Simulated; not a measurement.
# GaSb (F-43m): free strain along [001] against strain, fitted and tested on a withheld row

The database entry behind the starting cell differs from later determinations by our own check (about 0.4 % long), so it need not match the best structure at ambient conditions.

System: GaSb (F-43m), 1 Ga and 1 Sb in the cell. From the study “GaSb (F-43m) under biaxial strain in the (001) plane”.

Method: DFT r2SCAN, scalar-relativistic, plane waves, PAW; PAW set soft_1. Settings shared by all rows: cutoff 500 eV, Gaussian occupations, smearing width 0.02 eV. Spin-orbit coupling is left out, which can matter for the heavy elements here. The PAW files were made for PBE; the program adapts parts of them to the functional of the run, but their partial waves stay those of PBE, an approximation that was not tested in this session. Only the zone centre was solved, so an instability at another wavevector cannot show here. The k mesh is shifted off Γ, so the gap on the mesh misses a band edge that lies there. The shift also lowers the symmetry that the program can use, which splits degenerate modes slightly; labels are left out.

Stress is positive in compression; energies are extrapolated to zero smearing, and E0 is that at rest; the edges not held and the atoms are relaxed in each cell; all runs use 12×12×12 k points and Gaussian smearing of 0.02 eV.

Results; the value marked ? is withheld:

```csv
strain (%),free strain along [001] (%)
-4,3.355
-3,2.520
-2,1.682
-1,0.840
0,0.000
1,-0.858
2,-1.725
3,?
4,-3.500
```

Q: Fit the rows given and predict the free strain along [001] at strain = 3 %.

**Law.** A free edge answers a strain in proportion at first, so a cubic holds the ratio and its change. In symbols, y = c0 + c1 x + c2 x² + c3 x³, both in %, with free strain along [001] in %.

**Fit.** Least squares on 8 rows gives c0 = -0.0033566, c1 = -0.84977, c2 = -0.0043243 and c3 = -4.4724e-4.

```csv
strain (%),computed,fit,computed − fit
-4,3.355,3.3552,-0.0002
-3,2.520,2.5191,0.0009
-2,1.682,1.6825,-0.0005
-1,0.840,0.8425,-0.0025
0,0.000,-0.0034,0.0034
1,-0.858,-0.8579,-0.0001
2,-1.725,-1.7238,-0.0012
4,-3.500,-3.5002,0.0002
```

At zero strain the ratio is −c1 = 0.85, which for a (001) plane of a cubic crystal is 2 C12/C11.

**Prediction.** At strain = 3 % the law predicts -2.6037 %. The computed value is -2.605 %, 0.0013 below the prediction (0.1 % of it). The row lies between fitted rows, so this is an interpolation. The miss is about equal to the rms residual of the fit, 0.0016.

Wall times in the study that this comes from, which may hold more runs than are used here (r2SCAN, GaSb, 2 atoms, cutoff 500 eV), all on 4 threads of AMD EPYC 9B45 (Zen 5), shared host:

| run | k-mesh | runs | wall time |
| --- | --- | --- | --- |
| cell relaxation | 10×10×10 | 1 | 4 s |
| cell relaxation | 12×12×12 | 9 | 10 to 38 s each |
| DFPT phonons | 12×12×12 | 9 | 40 s to 2.3 min each |

[Logs are printed without paths, hosts, clocks, repeated set-up lines and the standing remarks that a program may print on its own settings, such as how far it seeks lower states.]

[Hosts, paths, dates, database ids (printed as entryN), source tags and the programs' standing remarks are cut or masked in the printed files.]
